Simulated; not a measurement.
**Li2MnO2: the g tensor from first principles**

What g values does Li2MnO2 have, along which axes, and how far do they hang on the level of theory?

Calculated with an electronic-structure code; DFT, PBE+U, plane-wave PAW, PAW set soft_2, collinear spin, scalar-relativistic.

### Step 1. The starting structure

It takes space group P-3m1 (No. 164, trigonal). Conventional cell: a = 3.195 Å, b = 3.195 Å, c = 5.303 Å, α = 90.00°, β = 90.00°, γ = 120.00°. Nearest to Mn lie 6 O at 2.27 Å. Nearest to O lie 4 Li at 1.91 to 1.99 Å and 3 Mn at 2.27 Å. Nearest to Li lie 4 O at 1.91 to 1.99 Å. Farther neighbours and most contacts between anions are not listed.

The structure is an entry of the Crystallography Open Database.

The primitive cell that is run holds one Mn ion, whose images are parallel to it.

### Step 2. Ground state and spin-orbit pass

One collinear run gives the spin density, also at the nuclei; a second pass then couples the two spin channels by spin-orbit coupling for several directions of the moment, which gives orbital moments and direction energies. U = 4 eV on Mn is meant to offset the tendency of semilocal functionals to spread the spin.

input.yaml

```yaml
crystal:
  lattice:
    - [3.195, 0.0, 0.0]
    - [-1.5975, 2.7669511651, 0.0]
    - [0.0, 0.0, 5.303]
  atoms:
    - { symbol: Mn, position: [0.0, 0.0, 0.0], spin: 5.0 }
    - { symbol: O, position: [0.6666666667, 0.3333333333, 0.751] }
    - { symbol: O, position: [0.3333333333, 0.6666666667, 0.249] }
    - { symbol: Li, position: [0.3333333333, 0.6666666667, 0.609] }
    - { symbol: Li, position: [0.6666666667, 0.3333333333, 0.391] }
magnetization:
  spin_polarized: true
kpoints:
  mp_grid: { grid: [6, 6, 4] }
scf:
  lower_state_search: "off"
  occupations: { method: fermi_dirac, width: 0.01 }
hamiltonian:
  xc: pbe
  hubbard: [{ species: Mn, l: d, u_eff: 4 }]
output:
  efg:
    contact_densities: true
    quadrupole_moments_barn: { Mn: 0.33, O: -0.02558, Li: -0.0401 }
  forces: true
  eigenstates:
    nscf_kmesh: { grid: [6, 6, 4] }
    top_band: c25
    magnetocrystalline_anisotropy:
      directions:
# [... lines on directions and stored grids left out ...]
```

Started as:

```
dft run input.yaml --threads 2 --pin off --max-ram 5120MiB --backend cpu --events-out ev --progress --plain --runs-dir out
```

Numbers of over 12 decimals in the logs are rounded to 6 here.

The log of the run:

```text
[...]
Engine: dft, aarch64-unknown-linux-gnu
Pseudopotentials: kind: paw
Pseudopotential: Mn, paw, valence charge 15, recommended cutoff 420 eV (normal), Mn.paw
Pseudopotential: O, paw, valence charge 6, recommended cutoff 420 eV (normal), O.paw
Pseudopotential: Li, paw, valence charge 3, recommended cutoff 420 eV (normal), Li.paw
Functional definition: PBE
  parameter kappa = 0.804
  parameter beta = 0.066725
  exchange = pbe_x(kappa = kappa, mu = beta*pi^2/3)
  correlation = pbe_c(beta = beta)
Crystal: 5 atoms, lattice volume = 46.881 Å³
Basis set: ecut = 420 eV, 917 PW (Γ), exchange–correlation on 48×48×72 points (8 copies of the dense FFT grid, shifted against one another)
Bands: 24, of which v1, the nominal top of the filled ones, is band 17 counted from 1 (16 counted from 0)
Symmetry: 12 space group operations
Space group: P-3m1 (ITA 164), of the structure as read, at distance tolerance 3.6e-5 Å
Magnetic group: BNS 164.85 (UNI 1315), of the structure as read, at distance tolerance 3.6e-5 Å
k-points: 24 of 144
Non-local potential: Mn, projectors of the file, l = 0: 3, l = 1: 2, l = 2: 3, l = 3: 1
Non-local potential: O, projectors of the file, l = 0: 2, l = 1: 2, l = 2: 1
Non-local potential: Li, projectors of the file, l = 0: 3, l = 1: 2, l = 2: 1
PAW form: soft (Blöchl's): semilocal exchange-correlation on the pseudo side does not see the compensation charge
PAW one-centre angular grid: Mn, 590 points (default); XC on 64 Gauss nodes
PAW one-centre angular grid: O, 110 points (default); XC on 64 Gauss nodes
PAW one-centre angular grid: Li, 110 points (default); XC on 64 Gauss nodes
Initial density: superposition of atomic densities (chi_scale 0.1, normalization cell, long waves kept (reshape's long-wave potential 0.19 eV rms))
Starting moments: Σ|m| = 5 μB on 1 of 5 sites
Initial wavefunctions: pseudopotential atomic-orbital guess
Functional: x = pbe(κ = 0.804, μ = 0.219515), c = pbe(β = 0.066725)
SCF iter   1: F=—  HF=-5447.928794 eV  |F-HF|=—  |Δ(HF+E_count)|=         —  Δρ=9.09e-2 (↑9.09e-2 ↓7.93e-2)  dr2=9.73e0  dr2_m=1.69e-1  M=5.000 μB ∫|m|=5.000 μB  β_m=0.30  ethr=3.10e-3  ⟨swp⟩=4.9  Hψ=4405  notcnv=0
preconditioner: auto → Resta (q_TF=auto, 2.573 Å⁻¹)  ε∞=4.9  [insulator: Δε(μ)=1.003 eV  Ē_g=12.616 eV  σ=0.010 eV  W_gap=1.00  n_scr=22 (ndim 8)  ℏωp=24.9 eV  f_vac=0.000  D(μ)=0.00/eV (n_scr^D=0)  ε∞_Penn≈4.9]
spin=Collinear: Resta preconditioning applied to the charge; magnetization (m = ρ↑ − ρ↓) channel mixes plain (no charge-response kernel on spin).
SCF iter   2: F=—  HF=-5445.746956 eV  |F-HF|=—  |Δ(HF+E_count)|=    2.18e0  Δρ=3.92e-2 (↑3.92e-2 ↓2.37e-2)  dr2=1.49e0  dr2_m=4.22e-2  M=5.000 μB ∫|m|=5.000 μB  β_m=0.30  ethr=3.10e-3  ⟨swp⟩=2.8  Hψ=2738  notcnv=0  defer=100
Mixer restart at iter 2: flushing history
spin-set hold released at iteration 2 (the charge has settled, or the pull on large starting moments outlasts its swing): the magnetisation degrees of freedom join the quasi-Newton model from the next iteration; the mixer history was flushed
SCF iter   3: F=—  HF=-5445.460693 eV  |F-HF|=—  |Δ(HF+E_count)|=   2.86e-1  Δρ=2.10e-2 (↑2.10e-2 ↓1.58e-2)  dr2=5.81e-1  dr2_m=8.28e-3  M=5.000 μB ∫|m|=5.000 μB  β_m=0.51  ethr=3.10e-3  ⟨swp⟩=2.4  Hψ=1728  notcnv=0  defer=100
SCF iter   4: F=—  HF=-5445.342411 eV  |F-HF|=—  |Δ(HF+E_count)|=   1.18e-1  Δρ=6.66e-3 (↑5.42e-3 ↓6.66e-3)  dr2=5.46e-2  dr2_m=1.28e-3  M=5.000 μB ∫|m|=5.000 μB  β_m=0.62  ethr=1.76e-3  ⟨swp⟩=2.5  Hψ=1993  notcnv=0  defer=100
SCF iter   5: F=—  HF=-5445.358484 eV  |F-HF|=—  |Δ(HF+E_count)|=   1.61e-2  Δρ=3.21e-3 (↑3.21e-3 ↓2.29e-3)  dr2=1.21e-2  dr2_m=4.90e-4  M=5.000 μB ∫|m|=5.001 μB  β_m=0.70  ethr=1.65e-4  ⟨swp⟩=2.5  Hψ=2146  notcnv=0  defer=100
SCF iter   6: F=—  HF=-5445.361536 eV  |F-HF|=—  |Δ(HF+E_count)|=   3.05e-3  Δρ=1.23e-3 (↑1.23e-3 ↓9.60e-4)  dr2=1.40e-3  dr2_m=2.21e-5  M=5.000 μB ∫|m|=5.001 μB  β_m=0.73  ethr=3.66e-5  ⟨swp⟩=2.5  Hψ=1824  notcnv=0  defer=100
SCF iter   7: F=—  HF=-5445.362092 eV  |F-HF|=—  |Δ(HF+E_count)|=   5.56e-4  Δρ=4.23e-4 (↑4.23e-4 ↓2.34e-4)  dr2=1.37e-4  dr2_m=1.68e-5  M=5.000 μB ∫|m|=5.001 μB  β_m=0.87  ethr=4.25e-6  ⟨swp⟩=2.4  Hψ=1748  notcnv=0  defer=100
SCF iter   8: F=—  HF=-5445.362248 eV  |F-HF|=—  |Δ(HF+E_count)|=   1.56e-4  Δρ=7.46e-5 (↑7.46e-5 ↓4.74e-5)  dr2=5.65e-6  dr2_m=6.57e-7  M=5.000 μB ∫|m|=5.001 μB  β_m=0.93  ethr=4.14e-7  ⟨swp⟩=2.0  Hψ=1801  notcnv=0  defer=100
SCF iter   9: F=—  HF=-5445.362248 eV  |F-HF|=—  |Δ(HF+E_count)|=   1.56e-7  Δρ=1.40e-5 (↑1.40e-5 ↓1.15e-5)  dr2=3.24e-7  dr2_m=2.00e-8  M=5.000 μB ∫|m|=5.001 μB  β_m=0.96  ethr=1.71e-8  ⟨swp⟩=2.1  Hψ=1563  notcnv=0  defer=100
iter 10 met the thresholds in force, and the SCF goes on: an eigenvalue changes by 0.07 meV, over its tolerance of 0.06 meV (output.eigenvalues, Limitations)
SCF iter  10: F=-5445.362248 eV  HF=-5445.362248 eV  |F-HF|=1.47e-8  |Δ(HF+E_count)|=   3.25e-7  Δρ=3.98e-6 (↑2.98e-6 ↓3.98e-6)  dr2=1.66e-8  dr2_m=1.19e-9  M=5.000 μB ∫|m|=5.001 μB  β_m=0.98  ethr=3.03e-10  ⟨swp⟩=12.1  Hψ=7466  notcnv=0
SCF iter  11: F=-5445.362248 eV  HF=-5445.362248 eV  |F-HF|=2.00e-11  |Δ(HF+E_count)|=   1.82e-8  Δρ=8.08e-7 (↑8.08e-7 ↓4.10e-7)  dr2=4.74e-10  dr2_m=5.61e-11  M=5.000 μB ∫|m|=5.001 μB  ethr=5.03e-11  ⟨swp⟩=4.2  Hψ=5146  notcnv=0
SCF 1 converged in 11 iterations: F = -5445.362248 eV  dr2 = 4.74e-10
  greatest PAW one-centre occupation: 1.004 electrons in one spin orbital (limit 2), on the Mn atom at site 0 (counted from 0), in its partial waves of l = 1
NSCF: frozen V_eff on 24 k-points
Magnetocrystalline anisotropy: 0 of 24 k-points coupled
Magnetocrystalline anisotropy: 24 of 24 k-points coupled
SCF converged after 11 iterations
an eigenvalue changed by more than its tolerance at an iteration that met the thresholds in force, so the SCF went on 1 time: the last check found none over its tolerance
Magnetization: 5.0000 μB (19.0000 up, 14.0000 down)
Absolute magnetization: 5.0008 μB (∫|ρ↑−ρ↓|, with the PAW one-centre terms)
Spin contamination: 0.0055 ħ² per cell (⟨S²⟩ above its minimum at these occupations)
Per-site moments (μB) at R_I (Å): [(4.304736, 0.935771), (0.080293, 0.787495), (0.080293, 0.7874955), (0.00407379, 0.7874955), (0.00407379, 0.787495)]
Free energy (F): -5445.362248 eV
Harris-Foulkes:  -5445.362248 eV  (|F-HF|=2.00e-11)
Internal energy: -5445.362248 eV  (E = F + TS)
E sigma→0 (E₀):  -5445.362248 eV
Fermi energy:    8.919235 eV
[...]
--- Forces (eV/Å), atoms counted from 1 ---
  atom   1  Mn     0.00000000     0.00000000     0.00000000
  atom   2  O      0.00000000     0.00000000    -0.19989984
  atom   3  O      0.00000000    -0.00000000     0.19989984
  atom   4  Li    -0.00000000     0.00000000     0.85625674
  atom   5  Li     0.00000000    -0.00000000    -0.85625674
  max |Σ_I F_I| component: 2.71e-31 eV/Å
--- PAW observables at the nuclei: V_zz in 10²¹ V/m², potentials from the cell's mean, atoms counted from 1 ---
  atom   1  Mn V_zz =    -0.317687   η = 0.0000   by run symmetry: allowed   C_q = -2.5349 MHz
            electrostatic potential = -3027.534374 V   contact ρ = 87779.112737 e/Å³   contact ρ_s (e/Å³): all electrons -4.040013, valence +5.650344
  atom   2  O  V_zz =    +0.158316   η = 0.0000   by run symmetry: allowed   C_q = -0.0979 MHz
            electrostatic potential = -622.789403 V   contact ρ = 2156.292573 e/Å³   contact ρ_s (e/Å³): all electrons +1.096389, valence +1.204000
  atom   3  O  V_zz =    +0.158316   η = 0.0000   by run symmetry: allowed   C_q = -0.0979 MHz
            electrostatic potential = -622.789403 V   contact ρ = 2156.292573 e/Å³   contact ρ_s (e/Å³): all electrons +1.096389, valence +1.204000
  atom   4  Li V_zz =    -0.084113   η = 0.0000   by run symmetry: allowed   C_q = +0.0816 MHz
            electrostatic potential = -170.776114 V   contact ρ = 94.754306 e/Å³   contact ρ_s (e/Å³): all electrons +0.035608, valence +0.035828
  atom   5  Li V_zz =    -0.084113   η = 0.0000   by run symmetry: allowed   C_q = +0.0816 MHz
            electrostatic potential = -170.776114 V   contact ρ = 94.754306 e/Å³   contact ρ_s (e/Å³): all electrons +0.035608, valence +0.035828
--- Band table (eV; the first three rows and the last of 48) ---
[...]
Occupation matrices written to <dir>
```

The job ended after 43 s (2 threads of Arm Neoverse V1, shared host; peak memory 0.39 GiB).

The cell carries 5.00 μB, S = 5/2 on each ion. Mn (atom 1) has 6 O at 2.27 Å round it and 4.30 μB in its sphere.

The spin-orbit pass, by direction of the magnetisation (its table summed over the atoms):

```csv
direction,energy (meV),orbital moment (μB),on atom 1 (μB)
[1 0 0],0.0000,0.0002,0.0001
[0 1 0],0.0000,0.0002,0.0001
[0 0 1],-0.0019,0.0002,0.0001
[1 1 0],0.0000,0.0002,0.0001
[1 0 1],-0.0009,0.0002,0.0001
[0 1 1],-0.0008,0.0002,0.0001
[1 1 1],-0.0006,0.0002,0.0001
```

With g(n) = 2.0023 + L(n)/S, L and S summed over the cell's ions (S = 5/2), fitted to a symmetric tensor and averaged over the point group, the principal values are:

g = 2.0024, isotropic.

The direction energies per ion, fitted to a tensor and divided by S(S − 1/2), give D = -90 MHz.

Contact couplings, A_iso = (4μ₀/3h) μB g_N μN ρ_s(0)/2S, with the ion's S:

```csv
atom,nucleus,atoms with this value,A_iso (MHz)
1,⁵⁵Mn,1,-132.2
2,¹⁷O,2,-19.7
4,⁷Li,2,1.8
```

The ion's own value rests on core polarisation and comes out too small in this program at this level.

### Step 3. The ladder

No level is known beforehand to be right for these quantities, so the functional, U, numerical settings and the positions are varied. All functionals run on PAW datasets made for PBE.

Times are on 2 threads of Arm Neoverse V1, shared host.

```csv
run,mesh,time,moment (μB),g₁,g₂,g₃,D (MHz),A_iso ⁵⁵Mn (MHz),A_iso ¹⁷O (MHz)
PBE+U Mn 4 eV,6×6×4,43 s,5.00,2.0024,2.0024,2.0024,-89.6,-132.2,-19.7
PBE,6×6×4,43 s,5.00,2.0029,2.0030,2.0030,-520,-135.0,-24.1
r2SCAN,6×6×4,21 s,5.00,2.0024,2.0024,2.0025,-159,-121.4,-25.7
"PBE+U Mn 4 eV, relaxed positions",6×6×4,42 s,5.00,2.0024,2.0024,2.0025,-98.3,-129.0,-19.6
"PBE+U Mn 4 eV, cutoff 750 eV",6×6×4,48 s,5.00,2.0023,2.0024,2.0024,-89.6,-132.1,-19.7
PBEsol+U Mn 4 eV,6×6×4,42 s,5.00,2.0024,2.0024,2.0024,-111,-136.6,-18.9
```

### Step 4. A poor choice and what it does

One setting is now spoilt on purpose, to see whether the program objects and how far the results move.

input.yaml: that of step 2 with these lines changed.

```diff
@@ -19,4 +19,3 @@
 hamiltonian:
-  xc: pbe
-  hubbard: [{ species: Mn, l: d, u_eff: 4 }]
+  xc: hse06
 output:
```

The log of the run:

```text
Error: output.eigenstates.magnetocrystalline_anisotropy with hamiltonian.xc: <hybrid> — how exact exchange answers the magnetisation across the run's that the coupling raises is not made; drop magnetocrystalline_anisotropy, or use a semilocal functional
```

It took 0.03 s on 2 threads; peak memory 0.032 GiB.

The program refused the input. The fault: the pass isn't served under hybrids. The fix: run the pass with a semilocal functional, with U if needed.

### Step 5. What came out

```
spin                : S = 5/2 on Mn (as for Mn²⁺ high-spin d⁵), 6 O at 2.27 Å
g                   : 2.0024 (mean; the three values lie within 0.0002)
D                   : -90 MHz
A_iso on Mn, atom 1 : -132.2 MHz (⁵⁵Mn)
A_iso on O, atom 2  : -19.7 MHz (¹⁷O)
A_iso on Li, atom 4 : 1.8 MHz (⁷Li), unsettled: 1.5 to 2.6 over the runs
```

In words: As a paramagnet of local spins, Li2MnO2 has S = 5/2 on each ion and g = 2.0024 (mean; the three values lie within 0.0002), with D = -90 MHz (PBE+U Mn 4 eV); the run puts the contact coupling on Mn at -132 MHz. The shift from the free-electron value is small, as for a half-filled shell without orbital momentum. D < 0: the spin prefers the main axis. The mean g shift is +0.001 at U = 0 eV and +0.000 at U = 4 eV. The run with cutoff 750 eV moves g by less than 0.0001. Over the levels the principal g values move by up to 0.0006. Over the levels whose D holds up it spans -520 MHz to -90 MHz. Relaxing the positions moves the mean g by +0.0001 and D from -89.6 to -98.3 MHz. Forces of up to 0.9 eV/Å remain on the given positions, so the site's shape, and with it g and the couplings, may be off. Orbital moments are counted in the atomic spheres alone. The contact coupling of a d ion comes from core polarisation, which the runs underestimate, at times by more than half, by the functional and perhaps by the program's treatment of the core; the orbital part of the hyperfine coupling isn't included. The parallel pattern is a device, not a claim about the crystal's order. In it the couplings also hold the fields sent by neighbouring ions, which cancel in part in other patterns, so they aren't those of a dilute ion. In a concentrated magnet the direction energies also hold anisotropic exchange, and the dipolar anisotropy, which can be as large as this, is left out, so the crystal's easy axis can differ.

[Logs are printed without paths, hosts, clocks, repeated set-up lines and the standing remarks that a program may print on its own settings, such as how far it seeks lower states.]

[Hosts, paths, dates, database ids (printed as entryN), source tags and the programs' standing remarks are cut or masked in the printed files.]

[A later check with an all-electron program, on Mn²⁺ in one crystal, gave about the same coupling, so for Mn the shortfall against experiment is probably not the program's treatment of the core; other ions were not checked so.]
